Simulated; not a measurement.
# Angle-resolved view of monolayer Zn2In2S5, part 3 of 4

How far below the vacuum do the levels of monolayer Zn2In2S5 lie, and where along the normal do they sit?

DFT, r2SCAN, plane-wave PAW, default files, scalar-relativistic (the session's first sound run).

So far, work function, upper face (eV): step 3 (relaxing the atoms) 3.39.

## (4) Bands by layer (continued)

A(k,E), top over k along the path and E. Zero: Fermi level.

Ten even steps from '_' (0.03 eV⁻¹) to '@' (2.94 eV⁻¹), each cell a mean:
```
__............::==++++==--==++**##**==::::::::::--::::--..__
______..::::------==**@@@@@@##==::................----..____
::::::::::::::....::--::::::--::....______________....::::::
______........--==::__________..::......____________________
____..::------::....__________..::::..______________________
++==--::....______________________..::::..________..--====++
::::::::::----::..________________..::::----------==----::::
______________..::::..______..::--::::::::--------..________
__________________..::::::::::..____________________________
______________________..::..________________________________
____________________________________________________________
____________________________________________________________
____________________________________________________________
______________________......________________________________
__________________....::--::....____________________________
..............::==++##%%##%%##++++--::......................
----------::====--==--......::==--==++++++++======----------
::::....::----::--::__________..--::....::----======--::::::
__..::==++----::..................::::..........::::--....__
::----::........__________________..........________..----::
::..____________________________________________________..::
__________............______..........______________________
```
Columns: k along the path (Å⁻¹) from 0 to 2.57; rows upwards: E (eV) from -7.7 to 4.10.

A(k,E), middle over k along the path and E. Zero: Fermi level.

Ten even steps from '_' (0.02 eV⁻¹) to '@' (1.93 eV⁻¹), each cell a mean:
```
____________________............____________________________
______________________......________________________________
::::..................______..........________________..::::
______......__________......________..........__........____
__________________________________________........__________
____________________________________________________________
____________________________________________________________
____________________________________________________________
____________________________________________________________
__________________....::--::::::::::::............__________
..........::--==++++**%%@@%%**--....::::::::::::::::::......
........--====::..--++--::--++++++::........................
....::==--....::====::......::----++++--::..................
====--......::----..__......__..::..::----======----::--====
----::::::----..__________________..::..........::::--------
..::::----..________________________..::::..::::::::::::::..
........______..__________________..____....::....::........
__________....________________________..____________________
____........______................______....________________
........________________________________....................
____________________________________________________________
____________________________________________________________
```
Columns: k along the path (Å⁻¹) from 0 to 2.57; rows upwards: E (eV) from -7.7 to 4.10.

A(k,E), bottom over k along the path and E. Zero: Fermi level.

Ten even steps from '_' (0.02 eV⁻¹) to '@' (4.53 eV⁻¹), each cell a mean:
```
________________________..__________________________________
____________________________________________________________
____________________________________________________________
____________________________________________________________
____________________________________________________________
____________________________________________________________
______________________..::..________________________________
::::::............::==++==++==--::..................::::::::
............::--====--......--==--====--::::................
__________..::..::..__......__..::..__..::::::::::..________
____....::::..::..______________..::..____........::::..____
..............______________________........______..........
........____....__________________....________________......
....____......________________________....______________....
..........______________________________....__________......
........__________________________________....::::::........
::....____________________________________................::
********++++++++++++++++++++++++++++++++++******************
@@@@@@@@@@@@@@@@%%%%%%######%%%%%%@@@@@@@@@@@@@@@@@@@@@@@@@@
..........::::::------------------::::::....................
____________________________________________________________
____________________________________________________________
```
Columns: k along the path (Å⁻¹) from 0 to 2.57; rows upwards: E (eV) from -7.7 to 4.10.

Peaks of A(k,E) at the labelled points: for each region the eleven nearest the zero at most, each over 6 % of that point's highest, and the highest may be left out; weight and spread sum the levels within three half widths or 0.3 eV, so near peaks share levels. Peaks of the spectral function, the first 40 of 109 rows:

```csv
point,weight on,E (eV),A (1/eV),weight near the peak,rms spread of levels (eV)
K,total,-4.48,4.947,3,0.204
K,total,-3.42,4.611,2,0.01
K,total,-2.84,2.657,1,0
K,total,-2.22,2.502,1,0
K,total,-1.58,2.379,1,0
K,total,-0.08,2.282,1,0
K,total,0.98,2.99,2,0.109
K,total,1.14,2.988,2,0.109
K,total,2.76,4.327,2,0.013
K,top,-6.68,1.845,0.951,0.13
K,top,-5.42,1.044,0.426,0.043
K,top,-4.9,1.656,0.98,0.193
K,top,-4.5,0.764,0.978,0.193
K,top,0.98,2.121,1.47,0.109
K,top,1.14,2.133,1.47,0.109
K,top,2.76,1.203,0.548,0.01
K,middle,-6.3,0.614,0.296,0.095
K,middle,-5.44,0.202,0.085,0.137
K,middle,-4.9,0.333,0.424,0.191
K,middle,-4.48,0.756,0.421,0.185
K,middle,-3.42,2.051,0.951,0.01
K,middle,-2.86,0.409,0.115,0
K,middle,-2.22,0.42,0.161,0
K,middle,-1.58,0.578,0.254,0
K,middle,2.76,0.83,0.39,0.01
K,bottom,-5.78,6.212,3.949,0.103
K,bottom,-5.2,2.834,2.056,0.209
K,bottom,-4.48,1.398,0.546,0.039
K,bottom,-3.42,1.075,0.424,0.005
K,bottom,-2.84,1.534,0.653,0
K,bottom,-2.22,0.883,0.346,0
K,bottom,-1.58,0.563,0.217,0
K,bottom,-0.08,2.064,0.963,0
Γ,total,-3.26,4.837,3,0.186
Γ,total,-2.88,2.936,3,0.186
Γ,total,-1.58,5.293,4,0.163
Γ,total,-1.28,5.518,5,0.254
Γ,total,-0.92,3.348,4,0.326
Γ,total,-0.48,2.81,2,0.217
Γ,total,0.32,4.585,2,0
```

The DOS has structure finer than the step of the table below, so its rows give means over 1 eV, whole bins alone (the curve runs from -19.7 to 3.88 eV). Peaks (eV: height): total -17.3: 22.5, -14.9: 29.4, -8.3: 18.6, -5.6: 21.1; S 3p -4.5: 7.03, -2.0: 5.04, -1.5: 5.57, -0.1: 6.54; Zn 3d -8.3: 17.1, -5.6: 16.8; S 3s -15.1: 3.66, -13.2: 1.65, -12.1: 3.55, -11.6: 3.82; In 5p 1.3: 1.06, 1.9: 0.652, 2.5: 0.828, 3.4: 1.64.

* holds the states left over by the projection beside any projected weight of its own. The DOS by E, zero at the Fermi level; means over each step; 7 of 9 lines; values in states/eV/cell:

```csv
E (eV),total,S 3p,Zn 3d,S 3s,In 5p,In 5s,Zn 4s
-19,0,0,0,0,0,0,0
-18,3.47,0.0310,8.6e-4,0.351,0.0555,0.0120,0.00474
-17,6.54,0.0398,7.4e-4,0.0748,0.00624,0.00598,0.00322
-16,1.44,0.0173,0.00304,0.570,0.0726,0.100,0.0366
-15,12.5,0.0742,0.0360,2.38,0.392,0.0883,0.0894
-14,1.06,0.0118,0.0162,0.701,0.151,0.101,0.0198
-13,1.66,0.0201,0.0342,1.15,0.258,0.0267,0.0520
-12,3.20,0.0282,0.0944,2.51,0.128,0.0276,0.201
-11,0.152,6.8e-4,0.00821,0.138,4.2e-4,2.6e-5,0.00323
-10,0,0,0,0,0,0,0
-9,4.11,0.684,3.03,0.0320,0.0569,0.272,0.0174
-8,7.88,0.938,6.20,0.136,0.0998,0.394,0.0758
-7,1.45,0.889,0.126,0.0524,0.0865,0.0464,0.236
-6,12.0,3.05,7.65,0.172,0.423,0.500,0.168
-5,6.59,3.73,1.95,0.160,0.423,0.142,0.0830
-4,5.10,3.98,0.291,0.0872,0.368,0.0593,0.214
-3,3.81,2.99,0.153,0.0944,0.304,0.0441,0.146
-2,4.08,3.58,0.123,0.0568,0.150,0.0173,0.0457
-1,2.53,2.24,0.112,0.0296,0.0273,0.0217,0.0285
0,3.51,2.62,0.110,0.110,0.112,0.419,0.0252
1,2.30,0.656,0.00396,0.138,0.691,0.435,0.113
2,2.25,0.575,0.00429,0.0937,0.420,0.480,0.193
3,3.85,0.771,0.00608,0.164,0.933,0.464,0.430
```

Sums over each group's atoms; a table of it gives point samples, which can step over narrow peaks. DOS of the group against E, zero at the Fermi level; 7 of 16 lines; values in states/eV:

```csv
E (eV),other layers: Zn 3d,other layers: S 3p,layer 3: S 3p,layer 1: S 3p,middle: S 3p,other layers: S 3s,layer 2: In 5s
-18,5.7e-5,0,0.00241,0.0210,4.0e-6,0,0.0109
-16,0.00159,2.2e-5,0.00223,0.0111,1.9e-4,3.4e-4,0.108
-14,0.0166,0.00834,0.00100,1.6e-5,0.00452,0.205,4.0e-4
-12,0.0770,0.0148,5.2e-4,7.8e-6,0.0131,2.32,4.5e-5
-10,0,0,0,0,0,0,0
-8,3.60,0.00565,0.173,0.681,0.0769,0.00578,0.449
-6,8.41,1.23,0.725,1.09,0.414,0.0530,0.0809
-4,0.282,0.967,1.36,0.475,0.643,0.0449,0.00398
-2,0.143,2.79,0.0543,0.0157,1.17,0.0330,0.00620
0,0.162,3.37,0.0703,0.152,0.0673,0.0277,0.244
2,0.00349,0.197,0.0487,0.0884,0.138,0.0122,0.0636
```

Simulated valence spectra by photon energy, shown to 13 eV, since a deeper line would dwarf them at some energies; the 100 % can be that line's tail at the edge; this run's widths, added to any smearing of the DOS itself: Gaussian 0.15 eV, Lorentzian 0.2 eV plus 0.03 an eV of depth. Table of intensity by binding energy, zero at the Fermi level; values in % of the maximum within 13 eV:

```csv
binding energy (eV),21.2 eV,150 eV,1253.6 eV,1486.7 eV,8047.8 eV
-1,1.26,0.252,0.668,0.733,1.46
0,17.7,1.65,5.40,6.02,14.9
1,17.7,1.80,5.22,5.74,11.2
2,37.0,3.53,9.53,10.5,21.6
3,37.6,4.40,10.0,11.1,27.5
4,58.6,8.26,14.4,15.5,32.9
5,75.1,14.1,24.4,26.0,44.5
6,73.5,27.0,57.4,60.1,84.4
7,26.3,9.05,13.5,14.3,30.4
8,54.8,54.5,56.5,57.0,64.8
9,27.8,26.8,28.6,29.0,34.3
10,3.79,3.51,5.67,6.05,11.1
11,1.62,1.64,5.85,6.71,22.2
12,-,2.12,17.4,20.9,95.9
```

Maxima picked by a test of local sharpness, so broad peaks and shoulders can be missing; peaks within 0.45 eV of a curve's cut are left out. Valence peaks, by row:

```csv
photon energy (eV),binding energy (eV),height (% of the maximum within 13 eV),main shell,its share (%)
21.2,8.4,86.12,Zn 3d,74.01
21.2,5.65,85.75,S 3p,62.07
21.2,4.55,100,S 3p,94.08
21.2,2.9,38.48,S 3p,93.7
21.2,1.95,37.37,S 3p,95.94
21.2,1.55,41.59,S 3p,96.88
21.2,0.15,27.24,S 3p,96.18
150,17.4,13.08,In 4d,93.03
150,15,8.768,In 4d,53.22
150,8.35,100,Zn 3d,97.33
150,5.65,34.44,Zn 3d,82.66
150,4.6,14.44,S 3p,68.7
1254,17.4,215.6,In 4d,98.68
1254,15,182,In 4d,91.4
1254,12.2,19.02,S 3s,47.74
1254,8.35,100,Zn 3d,93.53
1254,5.65,74.13,Zn 3d,84.7
1254,2.9,10.17,S 3p,59.66
1254,1.55,10.4,S 3p,70.65
1254,0.2,8.079,S 3p,67.66
1487,17.4,241.6,In 4d,98.59
1487,15,211.1,In 4d,91.05
1487,12.2,22.79,S 3s,50.04
1487,8.35,100,Zn 3d,92.53
1487,5.65,77.19,Zn 3d,83.43
1487,4.6,24.24,S 3p,53.64
1487,2.9,11.22,S 3p,58.73
1487,1.55,11.42,S 3p,70.33
1487,0.2,9.002,S 3p,67.28
8048,17.4,377.1,In 4d,95.56
8048,15,454.8,In 4d,78.37
8048,12.15,100,S 3s,73.71
8048,8.4,85.93,Zn 3d,57.06
8048,5.75,91.59,Zn 3d,45.83
8048,4.55,47.15,S 3p,34.27
8048,3.65,30.34,S 3p,32.21
8048,2.95,27.9,S 3p,33.06
8048,2,21.82,S 3p,47.8
8048,1.55,21.29,S 3p,56
8048,0.2,21.85,S 3p,44.67
```

From the Fermi level. Planar mean, electrostatic potential against z:

z (Å), planar mean, electrostatic potential (eV) and a bar from the least value:
```
        0        5.0 ##########################
        1        6.4 #############################
        2        7.2 ##############################
        3        7.2 ##############################
        4        7.2 ##############################
        5        7.2 ##############################
        6        7.0 ##############################
        7        1.6 ####################
        8       -9.5 #
        9        3.2 #######################
       10        2.5 ######################
       11       -5.5 ########
       12       -7.9 ####
       13       -3.4 ############
       14       -1.9 ##############
       15       -0.1 #################
       16       -8.8 ##
       17       -5.3 ########
       18       -0.3 #################
       19      -10.1 
       20       -9.4 #
       21       -0.5 #################
       22        3.3 #######################
       23        3.5 #######################
       24        3.5 #######################
       25        3.5 #######################
       26        3.5 #######################
       27        4.4 #########################
```

The intensity has structure finer than the step of the table below, so its rows give means over 1 eV, whole bins alone (the curve runs from -19.7 to 1.38 eV). Peaks (eV: height): S K-beta -4.5: 99.8, -1.7: 84.1; S K-beta, E along x -4.2: 93.6, -1.5: 96.2; S K-beta, E along y -4.2: 93.6, -1.5: 96.2; S K-beta, E along z -4.6: 120, -0.2: 110; S L2,3 -15.1: 98.1, -12.0: 99.9.

Shapes are the site's partial DOS without matrix elements, which overweights lines from ligand s bands. Table of intensity by emission energy less the core level's binding energy, zero at the Fermi level; means over each step; values in % of the unpolarised maximum:

```csv
emission energy less the core level's binding energy (eV),S K-beta,"S K-beta, E along x","S K-beta, E along y","S K-beta, E along z","S L2,3",Zn L-alpha
-19,0.498,0.461,0.461,0.571,2.77,0.352
-18,1.01,0.887,0.887,1.26,13.4,0.436
-17,1.17,1.14,1.14,1.22,11.9,0.553
-16,1.22,1.20,1.20,1.27,35.9,0.786
-15,1.68,1.71,1.71,1.63,84.2,1.16
-14,1.35,1.32,1.32,1.42,47.7,1.45
-13,1.56,1.41,1.41,1.85,58.8,2.08
-12,1.91,1.76,1.76,2.22,90.7,3.21
-11,2.37,2.33,2.33,2.44,23.4,4.71
-10,4.41,4.43,4.43,4.38,3.92,10.9
-9,15.4,15.6,15.6,15.0,3.55,51.0
-8,24.0,23.9,23.9,24.2,6.54,68.7
-7,32.3,34.1,34.1,28.6,4.21,30.1
-6,61.5,60.4,60.4,63.6,8.27,78.6
-5,83.0,77.6,77.6,93.8,7.84,47.5
-4,87.4,89.9,89.9,82.4,4.80,12.9
-3,72.9,78.2,78.2,62.1,4.71,6.36
-2,78.5,87.0,87.0,61.4,3.14,4.21
-1,60.6,66.9,66.9,47.6,1.81,3.30
0,40.8,22.0,22.0,76.7,2.12,2.27
```

Run time: 68 s on 4 threads of Arm Neoverse V2, shared host (SCF, states at listed k-points, fields at the nuclei and DOS, r2SCAN, Zn2In2S5, 9 atoms, k-mesh 12×12×1, cutoff 500 eV).

(Continued in part 4 of 4.)

[Logs are printed without paths, hosts, clocks, repeated set-up lines and the standing remarks that a program may print on its own settings, such as how far it seeks lower states.]

[Hosts, paths, dates, database ids (printed as entryN), source tags and the programs' standing remarks are cut or masked in the printed files.]

[Maps of the electrostatic potential energy from the program leave out the sawtooth potential of an applied field or a dipole correction, so their vacuum need not be flat; work functions include it.]
